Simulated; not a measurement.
## ZrO2 (P2_1/c): Zr_i (6-fold void), q = +3

Aim: the structure, spin and electronic states of Zr_i (6-fold void) in ZrO2 (P2_1/c) with charge +3. The model is a cell of 96 host atoms with 1 Zr put in.

Program: an electronic-structure code. Level of theory: plane-wave PAW DFT, r2SCAN; relaxation and single points of a defect supercell at fixed charge in a uniform background. Results are calculated unless marked as measured.

### 1. The starting structure

The cell holds 97 atoms: 33 Zr and 64 O. Its edges and angles: a = 10.304 Å, b = 10.454 Å, c = 10.658 Å, α = 90.0°, β = 99.4°, γ = 90.0°. It derives from ZrO2 (space group P2_1/c). Nearest the centre at fractional (0.435, 0.018, 0.234): Zr97 at 0.00 Å, Zr25 at 2.03 Å, O54 at 2.03 Å, O36 at 2.03 Å, O9 at 2.03 Å, O35 at 2.17 Å, O53 at 2.21 Å, O32 at 2.62 Å. The cell carries charge +3.

Known beforehand: the electronic dielectric constant, principal values (4.99, 5.46, 5.48), and the static one, principal values (17.55, 22.75, 24.92), computed on the host (DFPT, PBEsol, on the r2SCAN cell), and a cell off the functional's own equilibrium shifts the ionic part.

The cell's shortest repeat is 10.3 Å.

The run is spin-polarised, with the moment locked to 1 μB.

### 2. Relaxing the atoms, r2SCAN

Each atom starts 0.05 Å or so off its site in a random direction. Forces are taken at one point at (¼, ¼, ¼). The cell holds 3 electrons fewer than the neutral one, with a uniform background that keeps it neutral on the whole. The electron count is odd, so at least one spin is unpaired; this run locks the moment at 1 μB.

File qp3_M1.relax/input.yaml:

```yaml
crystal:
  lattice:
    - [10.30448712, 0.0, 0.00352834]
    - [0.0, 10.45403705, 0.0]
    - [-1.74354127, 0.0, 10.51483505]
  atoms:
    - { symbol: Zr, position: [0.36192815, 0.47894413, 0.39512011] }
    - { symbol: Zr, position: [0.36192815, 0.27105587, 0.14512011] }
    - { symbol: Zr, position: [0.13807185, 0.22894413, 0.35487989] }
    - { symbol: Zr, position: [0.13807185, 0.02105587, 0.10487989] }
    - { symbol: O, position: [0.0346024, 0.08315554, 0.42201239] }
    - { symbol: O, position: [0.0346024, 0.16684446, 0.17201239] }
    - { symbol: O, position: [0.27519842, 0.12868602, 0.01104655] }
    - { symbol: O, position: [0.22480158, 0.37868602, 0.23895345] }
    - { symbol: O, position: [0.27519842, 0.12131398, 0.26104655] }
[... 1 atom line left out ...]
    - { symbol: O, position: [0.4653976, 0.33315554, 0.32798761] }
    - { symbol: O, position: [0.4653976, 0.41684446, 0.07798761] }
[... 4 atom lines left out ...]
    - { symbol: O, position: [0.0346024, 0.08315554, 0.92201239] }
[... 1 atom line left out ...]
    - { symbol: O, position: [0.27519842, 0.12868602, 0.51104655] }
[... 2 atom lines left out ...]
    - { symbol: O, position: [0.22480158, 0.37131398, 0.98895345] }
[... 2 atom lines left out ...]
    - { symbol: Zr, position: [0.36192815, 0.97894413, 0.39512011] }
    - { symbol: Zr, position: [0.36192815, 0.77105587, 0.14512011] }
    - { symbol: Zr, position: [0.13807185, 0.72894413, 0.35487989] }
[... 3 atom lines left out ...]
    - { symbol: O, position: [0.27519842, 0.62868602, 0.01104655] }
    - { symbol: O, position: [0.22480158, 0.87868602, 0.23895345] }
    - { symbol: O, position: [0.27519842, 0.62131398, 0.26104655] }
    - { symbol: O, position: [0.22480158, 0.87131398, 0.48895345] }
    - { symbol: O, position: [0.4653976, 0.83315554, 0.32798761] }
    - { symbol: O, position: [0.4653976, 0.91684446, 0.07798761] }
    - { symbol: Zr, position: [0.36192815, 0.97894413, 0.89512011] }
[... 8 atom lines left out ...]
    - { symbol: O, position: [0.22480158, 0.87131398, 0.98895345] }
    - { symbol: O, position: [0.4653976, 0.83315554, 0.82798761] }
    - { symbol: O, position: [0.4653976, 0.91684446, 0.57798761] }
[... 2 atom lines left out ...]
    - { symbol: Zr, position: [0.63807185, 0.22894413, 0.35487989] }
    - { symbol: Zr, position: [0.63807185, 0.02105587, 0.10487989] }
    - { symbol: O, position: [0.5346024, 0.08315554, 0.42201239] }
    - { symbol: O, position: [0.5346024, 0.16684446, 0.17201239] }
    - { symbol: O, position: [0.77519842, 0.12868602, 0.01104655] }
    - { symbol: O, position: [0.72480158, 0.37868602, 0.23895345] }
    - { symbol: O, position: [0.77519842, 0.12131398, 0.26104655] }
[... 6 atom lines left out ...]
    - { symbol: Zr, position: [0.63807185, 0.02105587, 0.60487989] }
    - { symbol: O, position: [0.5346024, 0.08315554, 0.92201239] }
    - { symbol: O, position: [0.5346024, 0.16684446, 0.67201239] }
    - { symbol: O, position: [0.77519842, 0.12868602, 0.51104655] }
[... 5 atom lines left out ...]
    - { symbol: Zr, position: [0.86192815, 0.97894413, 0.39512011] }
[... 1 atom line left out ...]
    - { symbol: Zr, position: [0.63807185, 0.72894413, 0.35487989] }
[... 2 atom lines left out ...]
    - { symbol: O, position: [0.5346024, 0.66684446, 0.17201239] }
[... 1 atom line left out ...]
    - { symbol: O, position: [0.72480158, 0.87868602, 0.23895345] }
[... 1 atom line left out ...]
    - { symbol: O, position: [0.72480158, 0.87131398, 0.48895345] }
[... 1 atom line left out ...]
    - { symbol: O, position: [0.9653976, 0.91684446, 0.07798761] }
[... 9 atom lines left out ...]
    - { symbol: O, position: [0.72480158, 0.87131398, 0.98895345] }
[... 2 atom lines left out ...]
    - { symbol: Zr, position: [0.435378, 0.017799, 0.233722] }
  host:
    repeats: [2, 2, 2]
    atoms:
      - { symbol: Zr, position: [0.7238563, 0.95788826, 0.79024022] }
      - { symbol: Zr, position: [0.7238563, 0.54211174, 0.29024022] }
      # ... 10 more atoms of the perfect host
total_charge: 3
basis:
  ecutwfc: 500
  xc_grid: 2
hamiltonian:
  xc: r2scan
  pseudopotentials: { kind: paw, paw: { folder: soft_1 } }
kpoints:
  mp_grid: { grid: [1, 1, 1], shift: [0.25, 0.25, 0.25] }
magnetization:
  spin_polarized: true
  initial_magnetization: 1
  spin_locking: { lock_magnetization: hard }
scf:
  occupations: { method: fixed }
  max_iter: 60
output:
  forces: true
  charged_corrections:
    epsilon: [[5.41, 0.0, 0.17], [0.0, 5.46, 0.0], [0.17, 0.0, 5.06]]
    static_epsilon: [[24.57, 0.0, 1.56], [0.0, 22.75, 0.0], [1.56, 0.0, 17.9]]
    defect_position: [0.435378, 0.017799, 0.233722]
relax:
  f_tol: 0.02
  max_steps: 80
  random_displacement: { amplitude: 0.05, seed: 5319 }
checkpoint:
  write: "../qp3_M1.relax.run"
  compress: false
  write_wavefunctions: true
  write_every: 100000
```

Run with:

```console
$ dft run input.yaml --threads 6 --pin off --max-ram 37683MiB --backend cuda --events-out ev --progress --plain --runs-dir out
```

Numbers of over 12 decimals in the logs are rounded to 6 here.

Output:

```text
[... repeated set-up lines and file paths are left out, and long positions are rounded to six places ...]
Warning: This run holds its total moment fixed (magnetization.spin_locking.lock_magnetization: hard) and mixes its density by anderson or broyden (scf.mixing.algorithm, typed or taken by auto). [...]
Engine: dft, x86_64-unknown-linux-gnu
Pseudopotentials: kind: paw
Pseudopotential: Zr, paw, valence charge 12, recommended cutoff 500 eV (meta_gga), soft_1/Zr.paw
Pseudopotential: O, paw, valence charge 6, recommended cutoff 500 eV (meta_gga), soft_1/O.paw
Functional definition: r2SCAN
  parameter k0 = 0.174
  parameter k1 = 0.065
  parameter a1 = 4.9479
  exchange = r2scan_x(k0 = k0, k1 = k1, a1 = a1)
  correlation = r2scan_c
device memory: the entry about to start is reckoned to put 9.9 GiB on a device that reports 78.0 GiB free
GPU FFT provider: cuFFT
GPU libraries: cuBLAS 13.8.2, cuFFT 12.4.0, cuSOLVER 12.3.4
Crystal: 97 atoms, lattice volume = 1132.759 Å³
Basis set: ecut = 500 eV, 28759 PW (Γ), exchange–correlation on 160×160×160 points (8 copies of the dense FFT grid, shifted against one another)
Bands: 486, of which v1, the nominal top of the filled ones, is band 389 counted from 1 (388 counted from 0)
Symmetry: 1 space group operations
k-points: 1
Non-local potential: Zr, projectors of the file, l = 0: 3, l = 1: 2, l = 2: 2, l = 3: 1
Non-local potential: O, projectors of the file, l = 0: 2, l = 1: 2, l = 2: 1
PAW form: soft (Blöchl's): semilocal exchange-correlation on the pseudo side does not see the compensation charge
PAW frozen core: Zr, regenerated for the run's functional (the file was generated under x = pbe(κ = 0.804, μ = 0.219515), c = pbe(β = 0.066725))
PAW frozen core: O, regenerated for the run's functional (the file was generated under x = pbe(κ = 0.804, μ = 0.219515), c = pbe(β = 0.066725))
PAW one-centre angular grid: Zr, 590 points (default); XC on 160 Gauss nodes
PAW one-centre angular grid: O, 302 points (default); XC on 160 Gauss nodes
Initial density: superposition of atomic densities (chi_scale 0.1, normalization cell, long waves kept (reshape's long-wave potential 0.49 eV rms))
Starting moments: Σ|m| = 1 μB on 97 of 97 sites
Initial wavefunctions: pseudopotential atomic-orbital guess
GPU buffer pool allocated for 512000 grid points (all kernels)
GPU transforms: local potential: pruned to the plane-wave sphere, on 75×80×80; band sums: pruned to the plane-wave sphere, on 80×80×80
Functional: x = r2scan, c = r2scan; τ floored in thin density (d = 2e-4 eV/Å³)
SCF iter   1: F=—  HF=-175051.614653 eV  |F-HF|=—  |Δ(HF+E_count)|=         —  Δρ=3.93e-2 (↑3.93e-2 ↓3.77e-2)  dr2=1.64e2  dr2_τ=2.71e0  dr2_m=1.03e-1  M=1.000 μB ∫|m|=1.065 μB  β_m=1.20  ethr=3.10e-3  ⟨swp⟩=5.0  Hψ=3280  notcnv=0  defer=188
preconditioner: auto → Resta (q_TF=auto, 2.562 Å⁻¹)  ε∞=3.8  [insulator: Δε(μ)=0.052 eV  Ē_g=17.400 eV  n_scr=316 (ndim 8)  ℏωp=29.2 eV  f_vac=0.000  ε∞_Penn≈3.8]
spin=Collinear: Resta preconditioning applied to the charge; magnetization (m = ρ↑ − ρ↓) channel mixes plain (no charge-response kernel on spin).
SCF iter   2: F=—  HF=-175041.866058 eV  |F-HF|=—  |Δ(HF+E_count)|=    9.75e0  Δρ=2.48e-2 (↑2.48e-2 ↓2.46e-2)  dr2=2.89e1  dr2_τ=9.69e-1  dr2_m=1.33e-1  M=1.000 μB ∫|m|=1.132 μB  β_m=1.20  ethr=3.10e-3  ⟨swp⟩=3.0  Hψ=1796  notcnv=0  defer=190  κ⁻¹=1.0e0(r=1)
SCF iter   3: F=—  HF=-175043.409009 eV  |F-HF|=—  |Δ(HF+E_count)|=    1.54e0  Δρ=1.77e-2 (↑1.76e-2 ↓1.77e-2)  dr2=1.37e1  dr2_τ=1.74e-1  dr2_m=3.56e-3  M=1.000 μB ∫|m|=1.187 μB  β_m=1.20  ethr=3.10e-3  ⟨swp⟩=2.0  Hψ=1397  notcnv=0  defer=190  κ⁻¹=2.6e-2(r=2)
SCF iter   4: F=—  HF=-175044.641414 eV  |F-HF|=—  |Δ(HF+E_count)|=    1.23e0  Δρ=9.72e-3 (↑9.72e-3 ↓9.69e-3)  dr2=3.29e0  dr2_τ=4.85e-2  dr2_m=2.42e-3  M=1.000 μB ∫|m|=1.157 μB  β_m=1.20  ethr=1.76e-3  ⟨swp⟩=2.0  Hψ=1594  notcnv=0  defer=191  κ⁻¹=4.4e-3(r=3)
SCF iter   5: F=—  HF=-175044.766024 eV  |F-HF|=—  |Δ(HF+E_count)|=   1.25e-1  Δρ=3.86e-3 (↑3.82e-3 ↓3.86e-3)  dr2=5.66e-1  dr2_τ=9.31e-3  dr2_m=1.20e-3  M=1.000 μB ∫|m|=1.115 μB  β_m=1.20  ethr=4.24e-4  ⟨swp⟩=3.0  Hψ=1533  notcnv=0  defer=191  κ⁻¹=1.7e-3(r=4)
SCF iter   6: F=—  HF=-175044.771299 eV  |F-HF|=—  |Δ(HF+E_count)|=   5.27e-3  Δρ=1.48e-3 (↑1.48e-3 ↓1.48e-3)  dr2=7.71e-2  dr2_τ=1.35e-3  dr2_m=2.70e-4  M=1.000 μB ∫|m|=1.094 μB  β_m=1.20  ethr=7.28e-5  ⟨swp⟩=2.0  Hψ=1175  notcnv=0  defer=191  κ⁻¹=1.1e-4(r=5)
SCF iter   7: F=—  HF=-175044.791947 eV  |F-HF|=—  |Δ(HF+E_count)|=   2.06e-2  Δρ=7.75e-4 (↑7.65e-4 ↓7.75e-4)  dr2=1.78e-2  dr2_τ=3.83e-4  dr2_m=1.55e-4  M=1.000 μB ∫|m|=1.092 μB  β_m=1.20  ethr=9.92e-6  ⟨swp⟩=3.0  Hψ=1570  notcnv=0  defer=191  κ⁻¹=4.4e-5(r=6)
SCF iter   8: F=—  HF=-175044.800514 eV  |F-HF|=—  |Δ(HF+E_count)|=   8.57e-3  Δρ=3.60e-4 (↑3.54e-4 ↓3.60e-4)  dr2=4.10e-3  dr2_τ=6.71e-5  dr2_m=1.28e-5  M=1.000 μB ∫|m|=1.089 μB  β_m=1.20  ethr=2.29e-6  ⟨swp⟩=2.0  Hψ=1566  notcnv=0  defer=191  κ⁻¹=7.2e-6(r=7)
SCF iter   9: F=—  HF=-175044.796872 eV  |F-HF|=—  |Δ(HF+E_count)|=   3.64e-3  Δρ=1.54e-4 (↑1.31e-4 ↓1.54e-4)  dr2=6.34e-4  dr2_τ=1.39e-5  dr2_m=1.50e-5  M=1.000 μB ∫|m|=1.090 μB  β_m=1.20  ethr=5.28e-7  ⟨swp⟩=2.0  Hψ=1753  notcnv=0  defer=191  κ⁻¹=1.8e-6(r=8)
SCF iter  10: F=—  HF=-175044.797149 eV  |F-HF|=—  |Δ(HF+E_count)|=   2.77e-4  Δρ=7.55e-5 (↑7.55e-5 ↓6.66e-5)  dr2=1.60e-4  dr2_τ=3.75e-6  dr2_m=3.51e-6  M=1.000 μB ∫|m|=1.090 μB  β_m=1.20  ethr=8.16e-8  ⟨swp⟩=2.0  Hψ=1690  notcnv=0  defer=191  κ⁻¹=8.1e-6(r=8)
SCF iter  11: F=—  HF=-175044.797204 eV  |F-HF|=—  |Δ(HF+E_count)|=   5.46e-5  Δρ=4.67e-5 (↑4.67e-5 ↓4.48e-5)  dr2=5.41e-5  dr2_τ=1.21e-6  dr2_m=2.30e-7  M=1.000 μB ∫|m|=1.089 μB  β_m=1.20  ethr=2.06e-8  ⟨swp⟩=2.0  Hψ=1478  notcnv=0  defer=191  κ⁻¹=1.9e-6(r=8)
SCF iter  12: F=—  HF=-175044.797224 eV  |F-HF|=—  |Δ(HF+E_count)|=   2.07e-5  Δρ=2.17e-5 (↑1.71e-5 ↓2.17e-5)  dr2=9.51e-6  dr2_τ=2.25e-7  dr2_m=3.75e-7  M=1.000 μB ∫|m|=1.090 μB  β_m=1.20  ethr=1.29e-9  ⟨swp⟩=2.0  Hψ=3269  notcnv=0  κ⁻¹=3.1e-6(r=8)
SCF iter  13: F=—  HF=-175044.797230 eV  |F-HF|=—  |Δ(HF+E_count)|=   5.90e-6  Δρ=8.64e-6 (↑8.22e-6 ↓8.64e-6)  dr2=2.08e-6  dr2_τ=5.23e-8  dr2_m=1.86e-7  M=1.000 μB ∫|m|=1.090 μB  β_m=1.20  ethr=1.22e-9  ⟨swp⟩=4.0  Hψ=2508  notcnv=0  κ⁻¹=3.7e-6(r=8)
SCF iter  14: F=-175044.797231 eV  HF=-175044.797231 eV  |F-HF|=4.74e-8  |Δ(HF+E_count)|=   1.05e-6  Δρ=5.64e-6 (↑5.64e-6 ↓4.75e-6)  dr2=8.47e-7  dr2_τ=1.60e-8  dr2_m=3.02e-8  M=1.000 μB ∫|m|=1.089 μB  ethr=2.67e-10  ⟨swp⟩=3.5  Hψ=2358  notcnv=0
SCF 1 converged in 14 iterations: F = -175044.797231 eV  dr2 = 8.47e-7
[...]
relax step   4: F+E_penalty+E_count = -175056.98546447 eV  Δ(F+E_penalty+E_count) = -6.742e-1 eV  max|allowed force component| = 4.611e-1 eV/Å  Δτ_max = 0.2000 Å  (8 SCF iters, dr2 threshold 1.00e-4 eV, accepted)
relax step   5: F+E_penalty+E_count = -175057.07093559 eV  Δ(F+E_penalty+E_count) = -8.547e-2 eV  max|allowed force component| = 2.133e-1 eV/Å  Δτ_max = 0.1625 Å  (8 SCF iters, dr2 threshold 1.33e-5 eV, accepted)
relax step   6: F+E_penalty+E_count = -175057.08507223 eV  Δ(F+E_penalty+E_count) = -1.414e-2 eV  max|allowed force component| = 1.209e-1 eV/Å  Δτ_max = 0.0401 Å  (8 SCF iters, dr2 threshold 5.47e-6 eV, accepted)
relax step   7: F+E_penalty+E_count = -175057.09020194 eV  Δ(F+E_penalty+E_count) = -5.130e-3 eV  max|allowed force component| = 1.815e-2 eV/Å  Δτ_max = 0.0120 Å  (7 SCF iters, dr2 threshold 3.13e-6 eV, accepted)
iter 1 solved again at ethr=1.07e-10 eV; its pass at ethr=3.10e-3 eV (dr2=8.32e-7 eV) is discarded
SCF iter   1: F=—  HF=-175057.090202 eV  |F-HF|=—  |Δ(HF+E_count)|=         —  Δρ=5.07e-6 (↑5.07e-6 ↓5.05e-6)  dr2=8.32e-7  dr2_τ=1.46e-8  dr2_m=2.70e-9  M=1.000 μB ∫|m|=1.093 μB  β_m=1.20  ethr=1.07e-10  ⟨swp⟩=1.0  Hψ=2364  notcnv=0  defer=186
SCF iter   2: F=—  HF=-175057.090202 eV  |F-HF|=—  |Δ(HF+E_count)|=   1.32e-7  Δρ=3.76e-6 (↑3.72e-6 ↓3.76e-6)  dr2=4.24e-7  dr2_τ=8.12e-9  dr2_m=5.14e-10  M=1.000 μB ∫|m|=1.093 μB  β_m=1.20  ethr=1.07e-10  ⟨swp⟩=2.0  Hψ=788  notcnv=0  defer=186  κ⁻¹=1.0e0(r=1)
SCF iter   3: F=-175057.090202 eV  HF=-175057.090202 eV  |F-HF|=4.20e-8  |Δ(HF+E_count)|=   2.12e-7  Δρ=1.45e-6 (↑1.42e-6 ↓1.45e-6)  dr2=8.16e-8  dr2_τ=1.44e-9  dr2_m=3.45e-10  M=1.000 μB ∫|m|=1.093 μB  ethr=1.29e-11  ⟨swp⟩=2.0  Hψ=3250  notcnv=0
SCF 8 converged in 3 iterations: F = -175057.090202 eV  dr2 = 8.16e-8
relax step   8: F+E_penalty+E_count = -175057.09020217 eV  Δ(F+E_penalty+E_count) = -2.239e-7 eV  max|allowed force component| = 1.814e-2 eV/Å  Δτ_max = 0.0000 Å  (3 SCF iters, accepted)
NSCF: frozen V_eff on 1 k-points
the band table was solved once a step of the walk had ended and its energy, with any forces and stress, was formed, with the checks that follow a solve (5069 applications of the Hamiltonian). They found nothing against the state; [...]
iter 1 solved again at ethr=1.05e-11 eV; its pass at ethr=3.10e-3 eV (dr2=8.19e-8 eV) is discarded
SCF iter   1: F=—  HF=-175057.090202 eV  |F-HF|=—  |Δ(HF+E_count)|=         —  Δρ=1.45e-6 (↑1.42e-6 ↓1.45e-6)  dr2=8.17e-8  dr2_τ=1.44e-9  dr2_m=3.46e-10  M=1.000 μB ∫|m|=1.093 μB  β_m=1.20  ethr=1.05e-11  ⟨swp⟩=2.0  Hψ=3471  notcnv=0
SCF iter   2: F=-175057.090202 eV  HF=-175057.090202 eV  |F-HF|=2.84e-8  |Δ(HF+E_count)|=   2.19e-8  Δρ=1.11e-6 (↑1.10e-6 ↓1.11e-6)  dr2=4.91e-8  dr2_τ=7.29e-10  dr2_m=2.54e-11  M=1.000 μB ∫|m|=1.093 μB  ethr=1.05e-11  ⟨swp⟩=3.0  Hψ=1759  notcnv=0
SCF 9 converged in 2 iterations: F = -175057.090202 eV  dr2 = 4.91e-8
NSCF: frozen V_eff on 1 k-points
the band table was solved once a step of the walk had ended and its energy, with any forces and stress, was formed, with the checks that follow a solve (3638 applications of the Hamiltonian). They found nothing against the state; [...]
SCF converged after 2 iterations
Stability not checked: this state was not tested for a lower state beside it, because the mixer in use, unlike msr1, does not test its closes by its own steps (another_mixer; see scf.mixing.algorithm and scf.lower_state_search)
Magnetization: 1.0000 μB (389.0000 up, 388.0000 down)
Absolute magnetization: 1.1058 μB (∫|ρ↑−ρ↓|, with the PAW one-centre terms)
Spin contamination: 0.0027 ħ² per cell (⟨S²⟩ above its minimum at these occupations)
Per-site moments (μB) at R_I (Å): [(0.000169866, 0.851201), (0.00354139, 0.820506), (0.00133577, 0.838488), [... 94 left out ...]
Free energy (F): -175057.090202 eV
Harris-Foulkes:  -175057.090202 eV  (|F-HF|=2.84e-8)
Internal energy: -175057.090202 eV  (E = F + TS)
E sigma→0 (E₀):  -175057.090202 eV
Fermi energy:    12.895529 (↑ 12.895529, ↓ 10.214614) eV
--- Per-component energies (eV) ---
  E_band       = -3559.814091
  E_kinetic    = 21333.652135
  E_local      = -40187.078922  (includes V_loc(G=0)·N_el)
  E_nonlocal   = 5666.432432
  E_hartree    = 14052.941447
  E_xc         = -9516.174444
  E_vxc        = -13287.695560  (∫ρ·V_xc dr)
  E_paw        = -108897.538924  (= ΣΔE_a)
  E_vpaw       = -6001.690770  (= ΣTr[D̂ρ^β])
  E_aug_tail   = 0.016978  (compensation charges beyond the density's cutoff)
  E_vtau       = 810.665415  (kinetic-family band-sum trace: ∫τ·v_τ [+ j·A + Jᵃ·Aᵃ] dr)
  E_ewald      = -57501.860193
  E_core_change = -7.480712  (= ΣΔE_core)
  E_smearing   = -0.000000  (= −TS)
  E_closure    = 0.000000  (closes the sum)
  E_deformation_potential = 61.755764  (in the stress; not in F)
  Σ components = -175057.090202   (vs F -175057.090202, Δ=0.00e0)
--- Forces (eV/Å), atoms counted from 1 ---
  atom   1  Zr    -0.00977751     0.00016293     0.00842821
  atom   2  Zr    -0.00261896     0.00658530    -0.00480571
  [... 6 atoms left out ...]
  atom   9  O      0.00668932    -0.00094434    -0.00552843
  [... 15 atoms left out ...]
  atom  25  Zr    -0.00886941     0.00008002    -0.00382464
  atom  26  Zr    -0.00725072     0.00626805    -0.01115106
  [... 5 atoms left out ...]
  atom  32  O     -0.00241910    -0.00342731     0.00418215
  [... 2 atoms left out ...]
  atom  35  O      0.01163796    -0.00759581    -0.00741895
  atom  36  O      0.00038545    -0.00532297     0.01265414
  [... 15 atoms left out ...]
  atom  52  Zr    -0.01729340     0.00155312     0.00239486
  atom  53  O      0.01114389     0.00423512     0.00166136
  atom  54  O      0.00170824    -0.00271659    -0.00311645
  [... 42 atoms left out ...]
  atom  97  Zr    -0.00179721    -0.00692901     0.00481342
  max |Σ_I F_I| component: 2.28e-3 eV/Å
--- Charged-cell corrections in eV (Makov–Payne, q = +3.000 e, ε = [[24.570, 0.000, 1.560], [0.000, 22.750, 0.000], [1.560, 0.000, 17.900]]) ---
  F (periodic)     = -175057.090202  (uncorrected; the corrections below are reported, never added to it)
  E_corr1          = +0.813807  (monopole, q²α_M/2ε̄L, of the cell on which ε is isotropic)
  F Makov-Payne    = -175056.276395  (F + E_corr1; no measured alignment; for a localised charge, not one spread in a band: unchecked)
  no potential alignment in this run, which stands beside a crystal: run the host's input off dft write-host-input, and read the two finished runs by dft place-levels (neither reads a slab, a wire or a sheet, whose cell leaves a vacuum)
--- Band table (eV) ---
  k-point 0 ↑: bands = ["-38.7938", "-38.7236", "-38.6798", "-38.6598", [... 478 left out ...] "17.7785", "17.7863", "17.8412", "17.8561"]
  k-point 0 ↓: bands = ["-38.7898", "-38.7187", "-38.6776", "-38.6528", [... 478 left out ...] "17.7954", "17.8110", "17.8606", "17.9161"]
--- Relaxed structure (8 steps of the walk, 8 accepted, 0 SCFs on fresh bases) ---
  F+E_penalty+E_count = -175057.09020217 eV   max|allowed force component| = 1.814e-2 eV/Å
  atoms:
    - { symbol: Zr, position: [0.361611, 0.480734, 0.398173] }
    - { symbol: Zr, position: [0.357247, 0.287306, 0.145846] }
    [... 6 atoms left out ...]
    - { symbol: O, position: [0.279136, 0.131309, 0.276063] }
    [... 15 atoms left out ...]
    - { symbol: Zr, position: [0.343129, 0.979431, 0.433516] }
    - { symbol: Zr, position: [0.357648, 0.753259, 0.142696] }
    [... 5 atoms left out ...]
    - { symbol: O, position: [0.236998, 0.891067, 0.242271] }
    [... 2 atoms left out ...]
    - { symbol: O, position: [0.467528, 0.841838, 0.322154] }
    - { symbol: O, position: [0.477654, 0.908469, 0.077505] }
    [... 15 atoms left out ...]
    - { symbol: Zr, position: [0.663564, 0.020650, 0.088503] }
    - { symbol: O, position: [0.527990, 0.079429, 0.409401] }
    - { symbol: O, position: [0.540473, 0.165329, 0.170792] }
    [... 42 atoms left out ...]
    - { symbol: Zr, position: [0.430859, 0.018247, 0.222903] }
```

Run time: 24 s. Hardware: 1 × NVIDIA H100 80GB HBM3 with 6 threads of AMD EPYC 7R13 (Zen 3), shared host; peak memory 3.2 GiB; 47 s of CPU time.

The steps of the relaxation:

```csv
step,energy less that of the first step (eV),largest force component (eV/Å)
1,0.0000,20.7800
2,-7.5913,7.6332
3,-11.5141,1.3302
4,-12.1882,0.4611
5,-12.2737,0.2133
6,-12.2878,0.1209
7,-12.2930,0.0181
8,-12.2930,0.0181
```

The atoms that moved most (Å, from the sites as typed, ahead of the random displacement, the mean shift of all atoms taken out):

```csv
atom,dx,dy,dz,length
Zr25,-0.256,0.001,0.404,0.478
O7,0.191,-0.197,0.342,0.439
Zr52,0.296,-0.008,-0.172,0.342
O34,-0.157,-0.098,0.136,0.229
Zr26,-0.035,-0.190,-0.025,0.195
O19,-0.110,-0.006,0.157,0.192
O9,0.019,0.100,0.158,0.188
O32,0.125,0.125,0.035,0.180
```

The largest force component ends at 0.0181 eV/Å, within the tolerance of 0.02 eV/Å. The energy fell by 12.29 eV, counted from the randomly displaced start.

Neighbours of Zr97 at the end:

```csv
atom,distance (Å)
O54,2.038
O36,2.048
O9,2.110
O35,2.129
O53,2.171
O7,2.362
O32,2.436
Zr25,2.585
```

[end of part 1 of 2]

[Logs are printed without paths, hosts, clocks, repeated set-up lines and the standing remarks that a program may print on its own settings, such as how far it seeks lower states.]

[Hosts, paths, dates, database ids (printed as entryN), source tags and the programs' standing remarks are cut or masked in the printed files.]

[A defect's name tells the site on which it was built; relaxed atoms can leave that site.]

[For some hosts the program warned that the k-mesh of the response run may be too coarse for force constants and the static dielectric constant; such warnings are not shown here.]
